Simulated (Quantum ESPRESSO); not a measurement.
# GaP (F-43m): modes at Γ and the response to a field

Aim: the zone-centre modes of GaP (F-43m).

Program: Quantum ESPRESSO 7.5. Level of theory: DFT LDA, scalar-relativistic, plane waves, PseudoDojo norm-conserving pseudopotentials. Results are calculated unless marked as measured.

**What experiment says.**

For GaP, zinc blende (literature value (Ref. 21), 300 K), “Temperature dependence of the optical phonon reflection band in GaP” (2021, arxiv:2105.06662) quotes earlier work: Raman mode (TO at Gamma) 367.3 cm⁻¹; infrared mode (TO at Gamma) 366.3 ± 0.3 cm⁻¹.

## (1) Set-up

It takes space group F-43m (No. 216, cubic). The conventional cell has a = 5.451 Å, b = 5.451 Å, c = 5.451 Å, α = 90.00°, β = 90.00°, γ = 90.00°. Nearest to Ga lie 4 P at 2.36 Å. Nearest to P lie 4 Ga at 2.36 Å. Farther neighbours are not listed.

## (2) A probe with smearing

A cheap run with smearing and empty bands tells whether the crystal has a gap, which decides between fixed occupations and smearing later on.

probe.in

```
 &control
    calculation='scf',
    prefix='x',
    outdir='./tmp',
    pseudo_dir='./pseudo',
    tprnfor=.true.,
    tstress=.true.,
    verbosity='high',
 /
 &system
    ibrav=2,
    celldm(1)=10.29995224,
    nat=2,
    ntyp=2,
    ecutwfc=88.0,
    occupations='smearing',
    smearing='gaussian',
    degauss=0.01,
 /
 &electrons
    conv_thr=1.0d-07,
    mixing_beta=0.7,
    electron_maxstep=100,
 /
ATOMIC_SPECIES
 Ga     69.7230  Ga.upf
 P      30.9738  P.upf
ATOMIC_POSITIONS crystal
 Ga     0.000000000   0.000000000   0.000000000
 P      0.250000000   0.250000000   0.250000000
K_POINTS automatic
 6 6 6 0 0 0
```

The run is started by

```
$ OMP_NUM_THREADS=1 mpirun -n 4 pw.x -nk 4 -in probe.in > probe.out
```

Log:

```text
[banners, grids, parts of the stress and lines that vanish by symmetry left out]
Program PWSCF v.7.5
     bravais-lattice index     =            2
     lattice parameter (alat)  =      10.3000  a.u.
[...]
kinetic-energy cutoff     =      88.0000  Ry
     charge density cutoff     =     352.0000  Ry
     scf convergence threshold =      1.0E-07
[...]
Exchange-correlation= SLA  PW   NOGX NOGC
                           (   1   4   0   0   0   0   0)
[...]
24 Sym. Ops. (no inversion) found
[...]
(     0          1          0      )
                  (     0          0          1      )
[...]
(  0.0000000  1.0000000  0.0000000 )
                  (  0.0000000  0.0000000  1.0000000 )
[...]
(     1          0         -1      )
                  (     0          0         -1      )
[...]
(  0.0000000  1.0000000  0.0000000 )
[...]
(    -1          0          1      )
                  (    -1          0          0      )
[...]
(  0.0000000  0.0000000  1.0000000 )
                  (  0.0000000 -1.0000000  0.0000000 )
[...]
number of k points=    16  Gaussian smearing, width (Ry)=  0.0100
[...]
End of self-consistent calculation
[...]
the Fermi energy is     8.2342 ev
!    total energy              =    -166.69661172 Ry
[...]
convergence has been achieved in   6 iterations
[...]
atom    1 type  1   force =     0.00000000    0.00000000    0.00000000
     atom    2 type  2   force =     0.00000000    0.00000000    0.00000000
[...]
Total force =     0.000000     Total SCF correction =     0.000000
[...]
total   stress  (Ry/bohr**3)                   (kbar)     P=      -28.89
[...]
XML data file, charge density, pseudopotentials, collected wavefunctions

   JOB DONE.
```

Elapsed: 3.2 s, on 4 MPI ranks of Arm Neoverse V2, shared host.

This step gave:

```
volume per atom   : 20.24 Å³
pressure          : -2.889 GPa
gap on the k-mesh : 1.498 eV
```

A gap of 1.5 eV opens on this mesh, so the crystal is taken as an insulator; the start stands at -2.9 GPa.

## (3) Relaxing the cell and atoms

The relaxation runs at a cutoff a fifth above that of the response, since stress converges more slowly with the basis than frequencies do. Forces and stress are brought to rest with tight thresholds.

relax.in

```
 &control
    calculation='vc-relax',
    prefix='x',
    outdir='./tmp',
    pseudo_dir='./pseudo',
    tprnfor=.true.,
    tstress=.true.,
    forc_conv_thr=2.0d-05,
    etot_conv_thr=1.0d-07,
    nstep=40,
 /
 &system
    ibrav=2,
    celldm(1)=10.29995224,
    nat=2,
    ntyp=2,
    ecutwfc=106,
    occupations='fixed',
    nbnd=11,
 /
 &electrons
    conv_thr=1.0d-11,
    mixing_beta=0.7,
    electron_maxstep=100,
 /
 &ions
 /
 &cell
    press_conv_thr=0.2,
 /
ATOMIC_SPECIES
 Ga     69.7230  Ga.upf
 P      30.9738  P.upf
ATOMIC_POSITIONS crystal
 Ga     0.000000000   0.000000000   0.000000000
 P      0.250000000   0.250000000   0.250000000
K_POINTS automatic
 8 8 8 0 0 0
```

The run is started by

```
$ OMP_NUM_THREADS=1 mpirun -n 4 pw.x -nk 4 -in relax.in > relax.out
```

Log:

```text
[banners, grids, parts of the stress and lines that vanish by symmetry left out]
[banner, memory and clock lines left out]
Program PWSCF v.7.5

[...]
kinetic-energy cutoff     =     106.0000  Ry
     charge density cutoff     =     424.0000  Ry
     scf convergence threshold =      1.0E-11
[...]
energy convergence thresh.=      1.0E-07
     force convergence thresh. =      2.0E-05
     press convergence thresh. =      2.0E-01
     Exchange-correlation= SLA  PW   NOGX NOGC
                           (   1   4   0   0   0   0   0)
[...]
24 Sym. Ops. (no inversion) found
[...]
number of k points=    29
[...]
End of self-consistent calculation
[...]
highest occupied, lowest unoccupied level (ev):     7.3597    8.8594
!    total energy              =    -166.69776869 Ry
[...]
convergence has been achieved in  10 iterations
[...]
atom    1 type  1   force =     0.00000000    0.00000000    0.00000000
     atom    2 type  2   force =     0.00000000    0.00000000    0.00000000
     Total force =     0.000000     Total SCF correction =     0.000000
[...]
total   stress  (Ry/bohr**3)                   (kbar)     P=      -29.15
[...]
number of bfgs steps    =   0
[...]
CELL_PARAMETERS (alat= 10.29995224)
[...]
ATOMIC_POSITIONS (crystal)
Ga               0.0000000000        0.0000000000        0.0000000000
P                0.2500000000        0.2500000000        0.2500000000
[...]
New effective cutoffs (rho, wfc):  428.08  107.04
[...]
End of self-consistent calculation
[...]
highest occupied, lowest unoccupied level (ev):     7.5563    9.0339
!    total energy              =    -166.69840898 Ry
[...]
convergence has been achieved in   7 iterations
[...]
atom    1 type  1   force =     0.00000000    0.00000000   -0.00000000
     atom    2 type  2   force =    -0.00000000   -0.00000000    0.00000000
     Total force =     0.000000     Total SCF correction =     0.000000
[...]
total   stress  (Ry/bohr**3)                   (kbar)     P=      -17.31
[...]
number of bfgs steps    =   1
[...]
CELL_PARAMETERS (alat= 10.29995224)
[...]
ATOMIC_POSITIONS (crystal)
Ga              -0.0000000000        0.0000000000        0.0000000000
P                0.2500000000        0.2500000000        0.2500000000
[...]
New effective cutoffs (rho, wfc):  434.23  108.58
[...]
End of self-consistent calculation
[...]
highest occupied, lowest unoccupied level (ev):     7.8439    9.2789
!    total energy              =    -166.69872862 Ry
[...]
convergence has been achieved in   9 iterations
[...]
atom    1 type  1   force =    -0.00000000   -0.00000000    0.00000000
     atom    2 type  2   force =     0.00000000    0.00000000    0.00000000
     Total force =     0.000000     Total SCF correction =     0.000000
[...]
total   stress  (Ry/bohr**3)                   (kbar)     P=        1.16
[...]
number of bfgs steps    =   2
[...]
CELL_PARAMETERS (alat= 10.29995224)
[...]
ATOMIC_POSITIONS (crystal)
[...]
New effective cutoffs (rho, wfc):  433.84  108.48
[...]
End of self-consistent calculation
[...]
highest occupied, lowest unoccupied level (ev):     7.8259    9.2636
!    total energy              =    -166.69872995 Ry
[...]
convergence has been achieved in   7 iterations
[...]
atom    1 type  1   force =    -0.00000000    0.00000000   -0.00000000
     atom    2 type  2   force =    -0.00000000    0.00000000   -0.00000000
     Total force =     0.000000     Total SCF correction =     0.000000
[...]
total   stress  (Ry/bohr**3)                   (kbar)     P=       -0.04
[...]
number of bfgs steps    =   3
[...]
small trust_radius: resetting bfgs history
[...]
CELL_PARAMETERS (alat= 10.29995224)
[...]
ATOMIC_POSITIONS (crystal)
[...]
New effective cutoffs (rho, wfc):  433.85  108.49
[...]
End of self-consistent calculation
[...]
highest occupied, lowest unoccupied level (ev):     7.8262    9.2638
!    total energy              =    -166.69872995 Ry
[...]
convergence has been achieved in   4 iterations
[...]
atom    1 type  1   force =    -0.00000000   -0.00000000   -0.00000000
     atom    2 type  2   force =     0.00000000    0.00000000    0.00000000
     Total force =     0.000000     Total SCF correction =     0.000000
[...]
total   stress  (Ry/bohr**3)                   (kbar)     P=       -0.02
[...]
bfgs converged in   5 scf cycles and   4 bfgs steps
[...]
End of BFGS Geometry Optimization
     Final enthalpy           =    -166.6987299484 Ry
     File ./tmp/x.bfgs deleted, as requested
[...]
CELL_PARAMETERS (alat= 10.29995224)
[...]
ATOMIC_POSITIONS (crystal)
Ga              -0.0000000000        0.0000000000        0.0000000000
P                0.2500000000        0.2500000000        0.2500000000
[...]
Final scf calculation at the relaxed structure.
[...]
kinetic-energy cutoff     =     106.0000  Ry
     charge density cutoff     =     424.0000  Ry
     scf convergence threshold =      1.0E-13
[...]
press convergence thresh. =      2.0E-01
     Exchange-correlation= SLA  PW   NOGX NOGC
                           (   1   4   0   0   0   0   0)
[...]
24 Sym. Ops. (no inversion) found
[...]
number of k points=    29
[...]
End of self-consistent calculation
[...]
highest occupied, lowest unoccupied level (ev):     7.8262    9.2638
!    total energy              =    -166.69872460 Ry
[...]
convergence has been achieved in  12 iterations
[...]
atom    1 type  1   force =     0.00000000   -0.00000000    0.00000000
     atom    2 type  2   force =    -0.00000000   -0.00000000    0.00000000
     Total force =     0.000000     Total SCF correction =     0.000000
[...]
total   stress  (Ry/bohr**3)                   (kbar)     P=       -0.00
[...]
XML data file, charge density, pseudopotentials, collected wavefunctions
```

Run time: 36 s. Hardware: 4 MPI ranks.

Step by step:

```tsv
step	energy less that of the first step (eV)	largest force (eV/Å)	pressure (GPa)	volume (Å³)
1	0.0000	0.0000	-2.92	40.48
2	-0.0087	0.0000	-1.73	39.88
3	-0.0131	0.0000	0.12	39.04
4	-0.0131	0.0000	0.00	39.09
5	-0.0131	0.0000	0.00	39.09
6	-0.0130	0.0000	0.00	39.09
```

```tsv
conventional cell, symmetrised	before	after	change
a (Å)	5.451	5.387	-1.2 %
b (Å)	5.451	5.387	-1.2 %
c (Å)	5.451	5.387	-1.2 %
volume (Å³/atom)	20.24	19.54	-3.4 %
```

Final coordinates:

```
CELL_PARAMETERS angstrom
-2.69366 0.00000 2.69366
0.00000 2.69366 2.69366
-2.69366 2.69366 0.00000
ATOMIC_POSITIONS crystal
Ga 0.00000 0.00000 0.00000
P 0.25000 0.25000 0.25000
```

The last row of the table of steps is pw.x's closing run on a basis chosen anew for the final cell, so its energy can jump.

Numbers from this step:

```yaml
volume_per_atom: 19.54 Å³
pressure: 0 GPa
gap_on_the_k_mesh: 1.438 eV
```

The volume changes by -3.4 % from the cell with which this run began.

## (4) Ground state

Perturbation theory inherits every error of the wavefunctions, so the threshold is set near the limit of the arithmetic. With a gap, occupations are fixed, which also allows the response to an electric field.

scf.in

```
 &control
    calculation='scf',
    prefix='x',
    outdir='./tmp',
    pseudo_dir='./pseudo',
    tprnfor=.true.,
    tstress=.true.,
 /
 &system
    ibrav=2,
    celldm(1)=10.18056104,
    nat=2,
    ntyp=2,
    ecutwfc=88.0,
    occupations='fixed',
    nbnd=11,
 /
 &electrons
    conv_thr=1.0d-12,
    mixing_beta=0.7,
    electron_maxstep=100,
 /
ATOMIC_SPECIES
 Ga     69.7230  Ga.upf
 P      30.9738  P.upf
ATOMIC_POSITIONS crystal
 Ga     0.000000000   0.000000000   0.000000000
 P      0.250000000   0.250000000   0.250000000
K_POINTS automatic
 8 8 8 0 0 0
```

The run is started by

```
$ OMP_NUM_THREADS=1 mpirun -n 4 pw.x -nk 4 -in scf.in > scf.out
```

Log:

```text
[banners, grids, parts of the stress and lines that vanish by symmetry left out]
[banner, memory and clock lines left out]
Program PWSCF v.7.5

[...]
kinetic-energy cutoff     =      88.0000  Ry
     charge density cutoff     =     352.0000  Ry
     scf convergence threshold =      1.0E-12
[...]
Exchange-correlation= SLA  PW   NOGX NOGC
                           (   1   4   0   0   0   0   0)
[...]
24 Sym. Ops. (no inversion) found
[...]
number of k points=    29
[...]
End of self-consistent calculation
[...]
highest occupied, lowest unoccupied level (ev):     7.8262    9.2638
!    total energy              =    -166.69869906 Ry
[...]
convergence has been achieved in  11 iterations
[...]
atom    1 type  1   force =     0.00000000    0.00000000    0.00000000
     atom    2 type  2   force =     0.00000000    0.00000000    0.00000000
     Total force =     0.000000     Total SCF correction =     0.000000
[...]
total   stress  (Ry/bohr**3)                   (kbar)     P=        0.01
[...]
XML data file, charge density, pseudopotentials, collected wavefunctions
```

It took 7.4 s on 4 MPI ranks; 29 s of CPU time.

This step gave:

- pressure: 0.001 GPa

The cell stands at 0.001 GPa, close enough for phonons.

(Part 1 of 2 ends here.)

[Host names and launcher messages were left out of these logs when they were recorded.]

[Logs are printed without paths, hosts, clocks, repeated set-up lines and the standing remarks that a program may print on its own settings, such as how far it seeks lower states.]

[Hosts, paths, dates, database ids (printed as entryN), source tags and the programs' standing remarks are cut or masked in the printed files.]
